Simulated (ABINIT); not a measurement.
# AlN (P6_3mc): the gap against temperature

Aim: how phonons shift the band gap of AlN (P6_3mc), at zero temperature and above.

Calculated with ABINIT 10.8.3; DFT LDA, scalar-relativistic, plane waves, PseudoDojo norm-conserving pseudopotentials.

Most raw output is cut from this account.

The database entry behind the starting cell differs from later determinations by our own check (inner coordinate u about 0.002 short), so it need not match the best structure at ambient conditions.

## (1) The structure

The structure is hexagonal, space group P6_3mc (No. 186). Conventional cell: a = 3.113 Å, b = 3.113 Å, c = 4.981 Å, α = 90.00°, β = 90.00°, γ = 120.00°. Nearest to Al lie 4 N at 1.89 Å. Nearest to N lie 4 Al at 1.89 Å. Farther neighbours and most contacts between anions are not listed.

Structure file:

```xyz
4
Lattice="3.1130 0.0000 0.0000 -1.5565 2.6959 0.0000 0.0000 0.0000 4.9810" Properties=species:S:1:pos:R:3 pbc="T T T"
Al    0.0000    1.7973    0.0000
Al    1.5565    0.8986    2.4905
N     0.0000    1.7973    1.8928
N     1.5565    0.8986    4.3833
```

## (2) A first look

A first run with smearing and empty bands tells whether the crystal has a gap, which decides between fixed occupations and smearing later on.

The input, probe.abi:

```
# ground state
tolvrs 1.0d-08
prtden 1
prtwf 1
prtpot 1

# basis, mesh and filling
ecut 36.0
ngkpt 6 6 4
nshiftk 1
shiftk 0.0 0.0 0.0
istwfk *1
occopt 7
tsmear 0.005
nband 14
nstep 100
diemac 9.0
prtebands 0
prtgsr 0
useylm 1

# cell and atoms
acell 3*1.0 Angstrom
rprim 
    3.112999999 0.0 0.0
    -1.556499999 2.695937081 0.0
    0.0 0.0 4.981
ntypat 2
znucl 13 7
natom 4
typat 1 1 2 2
xred 
    1/3 2/3 0.0
    2/3 1/3 0.5
    1/3 2/3 0.3800000000
    2/3 1/3 0.8800000000
pp_dirpath "./pseudo"
pseudos "Al.upf, N.upf"
```

Started as:

```
$ OMP_NUM_THREADS=1 mpirun -n 16 abinit probe.abi > probe.log
```

Run time: 3.6 s. Hardware: 16 MPI ranks of Arm Neoverse V2, shared host; 56 s of CPU time.

Read from the output:

```yaml
volume_per_atom: 10.45 Å³
pressure: -6.305 GPa
gap_on_the_k_mesh: 4.255 eV
```

A gap of 4.3 eV opens on this mesh, so the crystal is taken as an insulator; the printed pressure holds the stress of the finite basis too.

## (3) Relaxing the cell and atoms

The harmonic expansion needs vanishing forces, and a free crystal bears no stress, so cell and atoms are brought to rest. Stress is more sensitive to the basis than forces are: the last 3 Ha under the cutoff are smoothed with ecutsm, and the cutoff is raised above that of the later runs.

The input, relax.abi:

```
# relaxation
ionmov 2
optcell 2
dilatmx 1.08
ntime 40
tolmxf 1.0d-05
tolvrs 1.0d-14
prtwf 0
prtden 0
chksymtnons 0

# basis, mesh and filling
ecut 44.0
ecutsm 3.0
ngkpt 9 9 6
nshiftk 1
shiftk 0.0 0.0 0.0
istwfk *1
occopt 1
nband 8
nstep 100
diemac 9.0
prtebands 0
prtgsr 0
useylm 1

# cell and atoms
acell 3*1.0 Angstrom
rprim 
    3.112999999 0.0 0.0
    -1.556499999 2.695937081 0.0
    0.0 0.0 4.981
ntypat 2
znucl 13 7
natom 4
typat 1 1 2 2
xred 
    1/3 2/3 0.0
    2/3 1/3 0.5
    1/3 2/3 0.3800000000
    2/3 1/3 0.8800000000
pp_dirpath "./pseudo"
pseudos "Al.upf, N.upf"
```

Started as:

```
$ OMP_NUM_THREADS=1 mpirun -n 16 abinit relax.abi > relax.log
```

Run time: 31 s. Hardware: 16 MPI ranks.

Relaxation path:

```tsv
step	energy less that of the first step (eV)	largest force (eV/Å)	volume (Å³)
1	0.0000	0.1142	41.80
2	-0.0198	0.0737	41.06
3	-0.0235	0.0336	40.58
4	-0.0236	0.0287	40.59
5	-0.0238	0.0019	40.61
6	-0.0238	0.0012	40.60
7	-0.0238	0.0007	40.59
8	-0.0238	0.0002	40.59
```

```tsv
conventional cell, symmetrised	before	after	change
a (Å)	3.113	3.082	-1.0 %
b (Å)	3.113	3.082	-1.0 %
c (Å)	4.981	4.934	-1.0 %
volume (Å³/atom)	10.45	10.15	-2.9 %
```

Final coordinates:

```
Al N
1.0
     3.08221    0.00000    0.00000
    -1.54111    2.66927    0.00000
     0.00000    0.00000    4.93363
Al N
2 2
Direct
  0.33333 0.66667 0.99902
  0.66667 0.33333 0.49902
  0.33333 0.66667 0.38098
  0.66667 0.33333 0.88098
```

Numbers from this step:

```
volume per atom : 10.15 Å³
pressure        : 0.001017 GPa
```

The volume changes by -2.9 % in this run and stands -2.9 % from the first cell.

## (4) Self-consistent run for the response

First-order wavefunctions inherit every error of the ground state, hence the very tight tolvrs.

The input, gs.abi:

```
# ground state
tolvrs 1.0d-16
prtden 1
prtwf 1
prtpot 1

# basis, mesh and filling
ecut 36.0
ngkpt 12 12 6
nshiftk 1
shiftk 0.0 0.0 0.0
istwfk *1
occopt 1
nband 8
nstep 100
diemac 9.0
prtebands 0
prtgsr 0
useylm 1

# cell and atoms
acell 3*1.0 Angstrom
rprim 
    3.082212975 0.0 0.0
    -1.541106487 2.669274737 0.0
    0.0 0.0 4.933632388
ntypat 2
znucl 13 7
natom 4
typat 1 1 2 2
xred 
    1/3 2/3 -0.0009771657
    2/3 1/3 0.4990228343
    1/3 2/3 0.3809771657
    2/3 1/3 0.8809771657
pp_dirpath "./pseudo"
pseudos "Al.upf, N.upf"
```

Started as:

```
$ OMP_NUM_THREADS=1 mpirun -n 16 abinit gs.abi > gs.log
```

Wall time 5 s (16 MPI ranks); 78 s of CPU time.

This step gave:

```yaml
pressure: -0.4893 GPa
```

The cell stands at -0.49 GPa: the relaxation ran with a smoothed and higher cutoff and on another k mesh.

## (5) Empty bands

Empty bands on the ground state's density check that the gap assumed so far is there in this cell.

The input, gap.abi:

```
# empty bands on the ground state's density
iscf -2
getden_filepath "gso_DEN"
tolwfr 1.0d-12
nbdbuf 2
prtwf 0

# basis, mesh and filling
ecut 36.0
ngkpt 12 12 6
nshiftk 1
shiftk 0.0 0.0 0.0
istwfk *1
occopt 1
nband 12
nstep 100
diemac 9.0
prtebands 0
prtgsr 0
useylm 1

# cell and atoms
acell 3*1.0 Angstrom
rprim 
    3.082212975 0.0 0.0
    -1.541106487 2.669274737 0.0
    0.0 0.0 4.933632388
ntypat 2
znucl 13 7
natom 4
typat 1 1 2 2
xred 
    1/3 2/3 -0.0009771657
    2/3 1/3 0.4990228343
    1/3 2/3 0.3809771657
    2/3 1/3 0.8809771657
pp_dirpath "./pseudo"
pseudos "Al.upf, N.upf"
```

Started as:

```
$ OMP_NUM_THREADS=1 mpirun -n 16 abinit gap.abi > gap.log
```

The job ended after 4 s (16 MPI ranks; 62 s of CPU time).

Numbers from this step:

```yaml
gap_on_the_k_mesh: 4.491 eV
```

In this cell the gap on the mesh is 4.5 eV, direct, so fixed occupations hold.

## (6) Linear response at Γ

The derivative of the wavefunctions by k comes first, since the response to a field is built on it; then the field and the displacements that symmetry doesn't supply are solved at q = 0.

It reads the wavefunctions written in step 4.

The input, dfpt_gamma.abi:

```
ndtset 2

# common to the responses
getwfk_filepath "gso_WFK"
kptopt 2
nqpt 1
qpt 0.0 0.0 0.0
asr 0
chneut 0

# d/dk
rfelfd1 2
rfdir1 1 1 1
iscf1 -3
tolwfr1 1.0d-20

# displacements, field
rfphon2 1
rfatpol2 1 4
rfdir2 1 1 1
rfelfd2 3
getddk2 1
tolvrs2 1.0d-10
prtwf2 0
prtpot2 1

# basis, mesh and filling
ecut 36.0
ngkpt 12 12 6
nshiftk 1
shiftk 0.0 0.0 0.0
istwfk *1
occopt 1
nband 8
nstep 100
diemac 9.0
prtebands 0
prtgsr 0
useylm 1

# cell and atoms
acell 3*1.0 Angstrom
rprim 
    3.082212975 0.0 0.0
    -1.541106487 2.669274737 0.0
    0.0 0.0 4.933632388
ntypat 2
znucl 13 7
natom 4
typat 1 1 2 2
xred 
    1/3 2/3 -0.0009771657
    2/3 1/3 0.4990228343
    1/3 2/3 0.3809771657
    2/3 1/3 0.8809771657
pp_dirpath "./pseudo"
pseudos "Al.upf, N.upf"
```

Started as:

```
$ OMP_NUM_THREADS=1 mpirun -n 16 abinit dfpt_gamma.abi > dfpt_gamma.log
```

Wall time 2 min (16 MPI ranks); 31 min of CPU time.

Numbers from this step:

| Quantity | Value |
| --- | --- |
| miss of the charge sum rule | 2.03e-4 e |
| largest acoustic frequency at the zone centre before the sum rule | -0.39 cm⁻¹ |
| highest optical zone-centre mode (no LO-TO term) | 735.9 cm⁻¹ |
| lowest optical zone-centre mode | 241.6 cm⁻¹ |
| mean high-frequency dielectric constant | 4.421 |
| largest Born charge in size (third of the trace) | 2.562 e |

Born charge (rows field, columns displacement), before the sum rule (e), principal values of the symmetric part by kind of site:

```tsv
atom	atoms with these values	low	middle	high	mean
Al1	2	2.51	2.51	2.67	2.56
N3	2	-2.67	-2.51	-2.51	-2.56
```

In full for Al1:

```
2.51 0.00 0.00
0.00 2.51 0.00
0.00 0.00 2.67
```

High-frequency dielectric tensor:

```
4.35 0.00 0.00
0.00 4.35 0.00
0.00 0.00 4.57
```

The acoustic modes at Γ come out as far as 0.4 cm⁻¹ from zero, where they should vanish, a small numerical error; the Born charges miss their sum rule by 2.0e-4 e, which is good.

## (7) Linear response on the mesh

Linear response treats each wavevector of the 4×4×2 mesh in the unit cell; the first-order potentials are kept for the electron-phonon matrix elements.

The input, dfpt_q.abi:

```
ndtset 7

# wavevectors
qpt1 0.25 0.0 0.0
qpt2 0.5 0.0 0.0
qpt3 0.25 0.25 0.0
qpt4 0.0 0.0 0.5
qpt5 0.25 0.0 0.5
qpt6 0.5 0.0 0.5
qpt7 0.25 0.25 0.5

# displacements
getwfk_filepath "gso_WFK"
getwfq_filepath "gso_WFK"
kptopt 3
nqpt 1
rfphon 1
rfatpol 1 4
rfdir 1 1 1
tolvrs 1.0d-10
prtwf 0
prtpot 1

# basis, mesh and filling
ecut 36.0
ngkpt 12 12 6
nshiftk 1
shiftk 0.0 0.0 0.0
istwfk *1
occopt 1
nband 8
nstep 100
diemac 9.0
prtebands 0
prtgsr 0
useylm 1

# cell and atoms
acell 3*1.0 Angstrom
rprim 
    3.082212975 0.0 0.0
    -1.541106487 2.669274737 0.0
    0.0 0.0 4.933632388
ntypat 2
znucl 13 7
natom 4
typat 1 1 2 2
xred 
    1/3 2/3 -0.0009771657
    2/3 1/3 0.4990228343
    1/3 2/3 0.3809771657
    2/3 1/3 0.8809771657
pp_dirpath "./pseudo"
pseudos "Al.upf, N.upf"
```

Started as:

```
$ OMP_NUM_THREADS=1 mpirun -n 16 abinit dfpt_q.abi > dfpt_q.log
```

Wall time 19 min (16 MPI ranks); 4.9 h of CPU time.

Numbers from this step:

| Quantity | Value |
| --- | --- |
| lowest mode on the q mesh (acoustic ones at the zone centre apart) | 166.6 cm⁻¹ |

Frequencies (cm⁻¹) before the sum rule at the irreducible wavevectors but Γ, which is solved apart; negative means imaginary. Frequencies by wavevector:

```tsv
q (fractions)	star	mode 1	mode 2	mode 3	mode 4	mode 10	mode 11	mode 12
0.25 0 0	6	166.6	184.4	302.8	318.9	687.3	737.1	870
0.5 0 0	3	226.3	308.4	345.7	409	688.7	739.7	761.1
0.25 0.25 0	6	298.7	315.6	407.3	409.3	707.7	721.9	782.8
0 0 0.5	1	176.3	176.3	176.3	176.3	676.6	837.9	837.9
0.25 0 0.5	6	251.5	251.5	275.9	275.9	678.6	818.3	818.3
0.5 0 0.5	3	271	271	299.8	299.8	682.6	738	738
0.25 0.25 0.5	6	255.9	255.9	377.1	377.1	705.6	754	754
```

## (8) Interpolated phonon bands

anaddb transforms the dynamical matrices to force constants, with the dipole-dipole part treated apart, and back along the path; points of the mesh come back as solved, but for the sum rule and, in polar crystals, the LO-TO term at Γ; the rest is interpolation.

The input, anaddb.abi:

```
ddb_filepath "all_DDB"
output_file "anaddb.abo"
outdata_prefix "anaddb"
ifcflag 1
ngqpt 4 4 2
nqshft 1
q1shft 0.0 0.0 0.0
asr 1
chneut 1
dipdip 1
dipquad 0
quadquad 0
enunit 0
eivec 0
nph1l 93
qph1l 
    5.0d-06 0.0 0.0 1.0
    0.05 0.0 0.0 1.0
    0.1 0.0 0.0 1.0
    0.15 0.0 0.0 1.0
    0.2 0.0 0.0 1.0
    0.25 0.0 0.0 1.0
    0.3 0.0 0.0 1.0
    0.35 0.0 0.0 1.0
    0.4 0.0 0.0 1.0
    0.45 0.0 0.0 1.0
    0.5 0.0 0.0 1.0
    0.48333333 0.03333333 0.0 1.0
    0.46666667 0.06666667 0.0 1.0
    0.45 0.1 0.0 1.0
    0.43333333 0.13333333 0.0 1.0
    0.41666667 0.16666667 0.0 1.0
    0.4 0.2 0.0 1.0
    0.38333333 0.23333333 0.0 1.0
    0.36666667 0.26666667 0.0 1.0
    0.35 0.3 0.0 1.0
    0.33333333 0.33333333 0.0 1.0
    0.3 0.3 0.0 1.0
    0.26666667 0.26666667 0.0 1.0
    0.23333333 0.23333333 0.0 1.0
    0.2 0.2 0.0 1.0
    0.16666667 0.16666667 0.0 1.0
    0.13333333 0.13333333 0.0 1.0
    0.1 0.1 0.0 1.0
    0.06666667 0.06666667 0.0 1.0
    0.03333333 0.03333333 0.0 1.0
    0.0 0.0 5.0d-06 1.0
    0.0 0.0 0.05 1.0
    0.0 0.0 0.1 1.0
    0.0 0.0 0.15 1.0
    0.0 0.0 0.2 1.0
    0.0 0.0 0.25 1.0
    0.0 0.0 0.3 1.0
    0.0 0.0 0.35 1.0
    0.0 0.0 0.4 1.0
    0.0 0.0 0.45 1.0
    0.0 0.0 0.5 1.0
    0.05 0.0 0.5 1.0
    0.1 0.0 0.5 1.0
    0.15 0.0 0.5 1.0
    0.2 0.0 0.5 1.0
    0.25 0.0 0.5 1.0
    0.3 0.0 0.5 1.0
    0.35 0.0 0.5 1.0
    0.4 0.0 0.5 1.0
    0.45 0.0 0.5 1.0
    0.5 0.0 0.5 1.0
    0.48333333 0.03333333 0.5 1.0
    0.46666667 0.06666667 0.5 1.0
    0.45 0.1 0.5 1.0
    0.43333333 0.13333333 0.5 1.0
    0.41666667 0.16666667 0.5 1.0
    0.4 0.2 0.5 1.0
    0.38333333 0.23333333 0.5 1.0
    0.36666667 0.26666667 0.5 1.0
    0.35 0.3 0.5 1.0
    0.33333333 0.33333333 0.5 1.0
    0.3 0.3 0.5 1.0
    0.26666667 0.26666667 0.5 1.0
    0.23333333 0.23333333 0.5 1.0
    0.2 0.2 0.5 1.0
    0.16666667 0.16666667 0.5 1.0
    0.13333333 0.13333333 0.5 1.0
    0.1 0.1 0.5 1.0
    0.06666667 0.06666667 0.5 1.0
    0.03333333 0.03333333 0.5 1.0
    0.0 0.0 0.5 1.0
    0.5 0.0 0.5 1.0
    0.5 0.0 0.45 1.0
    0.5 0.0 0.4 1.0
    0.5 0.0 0.35 1.0
    0.5 0.0 0.3 1.0
    0.5 0.0 0.25 1.0
    0.5 0.0 0.2 1.0
    0.5 0.0 0.15 1.0
    0.5 0.0 0.1 1.0
    0.5 0.0 0.05 1.0
    0.5 0.0 0.0 1.0
    0.33333333 0.33333333 0.5 1.0
    0.33333333 0.33333333 0.45 1.0
    0.33333333 0.33333333 0.4 1.0
    0.33333333 0.33333333 0.35 1.0
    0.33333333 0.33333333 0.3 1.0
    0.33333333 0.33333333 0.25 1.0
    0.33333333 0.33333333 0.2 1.0
    0.33333333 0.33333333 0.15 1.0
    0.33333333 0.33333333 0.1 1.0
    0.33333333 0.33333333 0.05 1.0
    0.33333333 0.33333333 0.0 1.0
```

The input, mrgddb.in:

```
all_DDB
merged
8
dfpt_gammao_DS2_DDB
dfpt_qo_DS1_DDB
dfpt_qo_DS2_DDB
dfpt_qo_DS3_DDB
dfpt_qo_DS4_DDB
dfpt_qo_DS5_DDB
dfpt_qo_DS6_DDB
dfpt_qo_DS7_DDB
```

Started as:

```
$ mrgddb < mrgddb.in > mrgddb.log
$ OMP_NUM_THREADS=1 anaddb anaddb.abi > anaddb.log
```

The job ended after 1.1 s (1 thread).

Read from the output:

* lowest frequency on the path: -0.1597 cm⁻¹

Anaddb, dipole-dipole term. Phonon branches along the path, in cm⁻¹:

```tsv
point	branch 1	branch 2	branch 3	branch 4	branch 9	branch 10	branch 11	branch 12
Γ	0	0	0	242	672	683	736	920
halfway	167	184	303	319	686	687	737	870
M	226	308	346	409	686	689	740	761
halfway	296	322	390	408	692	700	732	756
K	362	362	366	458	710	710	715	750
halfway	209	224	332	346	686	690	734	851
Γ	0	0	0	242	683	683	736	895
halfway	97	97	184	225	681	681	777	880
A	176	176	176	176	677	677	838	838
halfway	252	252	276	276	679	679	818	818
L	271	271	300	300	683	683	738	738
halfway	256	256	364	364	704	704	736	736
H	248	248	420	420	707	707	736	736
halfway	267	267	299	299	688	688	806	806
A	176	176	176	176	677	677	838	838
jump to L	271	271	300	300	683	683	738	738
halfway	252	278	334	341	686	688	738	752
M	226	308	346	409	686	689	740	761
jump to H	248	248	420	420	707	707	736	736
halfway	298	298	384	448	710	710	722	746
K	362	362	366	458	710	710	715	750
```

All branches are real along the path.

## (9) Sums over the zone

Sums over the zone need many more wavevectors than were solved, so the interpolation is sampled on a dense mesh.

The input, anaddb.abi:

```
ddb_filepath "all_DDB"
output_file "anaddb.abo"
outdata_prefix "anaddb"
ifcflag 1
ngqpt 4 4 2
nqshft 1
q1shft 0.0 0.0 0.0
asr 1
chneut 1
dipdip 1
dipquad 0
quadquad 0
prtdos 2
ng2qpt 17 17 9
dosdeltae 4.5563e-06
ntemper 11
temperinc 100.0
tempermin 0.0
```

Started as:

```
$ OMP_NUM_THREADS=1 anaddb anaddb.abi > anaddb.log
```

Run time: 10 s. Hardware: 1 thread.

Numbers from this step:

| Item | Value |
| --- | --- |
| share of modes beyond 3i cm⁻¹ on the dense interpolated mesh | 0 |
| zero-point energy per atom | 98.65 meV |
| heat capacity at 300 K | 14.96 J/(mol atoms K) |
| vibrational entropy at 300 K | 10.10 J/(mol atoms K) |

The phonon density of states has structure finer than the step of the table below, so its rows give means over 25 cm⁻¹, whole bins alone (the curve runs from 0 to 960 cm⁻¹). Peaks (cm⁻¹: height): 252.0: 0.0344, 504.0: 0.0192, 648.0: 0.0563, 684.0: 0.101, 738.0: 0.0388.

Tetrahedra. The phonon density of states by wavenumber; means over each step:

```tsv
wavenumber (cm⁻¹)	phonon density of states (1/cm⁻¹/cell)
25	5.1e-5
50	2.7e-4
75	7.1e-4
100	0.00134
125	0.00218
150	0.00340
175	0.00513
200	0.00774
225	0.0127
250	0.0256
275	0.0226
300	0.0206
325	0.0198
350	0.0178
375	0.0157
400	0.0135
425	0.00938
450	0.00687
475	0.00867
500	0.0152
525	0.0157
550	0.0122
575	0.00301
600	0
625	0.00361
650	0.0363
675	0.0719
700	0.0460
725	0.0166
750	0.0233
775	0.0133
800	0.00944
825	0.00719
850	0.00599
875	0.00390
900	0.00173
925	5.8e-5
```

Harmonic thermodynamic functions per atom, summed over the density of states scaled to three modes an atom; melting is ignored. Thermodynamic functions:

```tsv
T (K)	F_vib (meV/atom)	S (J/mol-atom/K)	C_V (J/mol-atom/K)
0	98.65	0	0
50	98.64	0.114	0.402
100	98.38	1.057	2.895
200	95.34	5.119	9.612
300	87.47	10.1	14.96
400	74.48	14.9	18.29
500	56.75	19.22	20.29
600	34.81	23.04	21.54
700	9.15	26.42	22.37
800	-19.83	29.45	22.93
900	-51.79	32.17	23.33
1000	-86.43	34.65	23.62
```

At 300 K the heat capacity has reached 60 % of the Dulong-Petit value.

## (10) Modes with the sum rule

anaddb reads the merged derivatives, imposes the acoustic sum rule and charge neutrality, and adds the LO-TO term along chosen directions.

The input, anaddb.abi:

```
ddb_filepath "gamma_DDB"
output_file "anaddb.abo"
outdata_prefix "anaddb"
asr 1
chneut 1
enunit 2
eivec 1
nph1l 1
qph1l 0.0 0.0 0.0 1.0
dieflag 1
nph2l 3
qph2l 
    1.0 0.0 0.0 0.0
    0.0 0.0 1.0 0.0
    1.0 1.0 1.0 0.0
```

The input, mrgddb.in:

```
gamma_DDB
merged
2
dfpt_gammao_DS2_DDB
gso_DDB
```

Started as:

```
$ mrgddb < mrgddb.in > mrgddb.log
$ OMP_NUM_THREADS=1 anaddb anaddb.abi > anaddb.log
```

The job ended after 0.51 s (1 thread).

Numbers from this step:

```yaml
mean_static_dielectric_constant: 8.387
highest_mode_moved_by_the_lo_to_term: 920.3 cm⁻¹
```

No LO-TO term; unit eigenvectors of the mass-weighted matrix, from anaddb's displacements. The modes at Γ (shares of kinetic energy by element, %):

```tsv
mode	frequency (cm⁻¹)	Al %	N %
1	0.0	66	34
2	0.0	66	34
3	0.0	66	34
4	241.6	71	29
5	241.6	71	29
6	554.5	100	0
7	624.7	34	66
8	672.3	29	71
9	672.3	29	71
10	682.9	34	66
11	682.9	34	66
12	735.9	0	100
```

Displacements in mode 4 (241.6 cm⁻¹), the largest set to 1:
```
Al1  0.29  1.00  0.00
Al2 -0.29 -1.00  0.00
N3  -0.26 -0.89  0.00
N4   0.26  0.89  0.00
```

Displacements in mode 6 (554.5 cm⁻¹), the largest set to 1:
```
Al1  0.00  0.00  1.00
Al2  0.00  0.00 -1.00
N3   0.00  0.00 -0.01
N4   0.00  0.00  0.01
```

Static dielectric tensor (ions relaxed, fixed cell):

```
7.89 0.00 0.00
0.00 7.89 0.00
0.00 0.00 9.37
```

(Part 1 of 2 ends here.)

[Host names and launcher messages were left out of these logs when they were recorded.]

[Logs are printed without paths, hosts, clocks, repeated set-up lines and the standing remarks that a program may print on its own settings, such as how far it seeks lower states.]

[Hosts, paths, dates, database ids (printed as entryN), source tags and the programs' standing remarks are cut or masked in the printed files.]
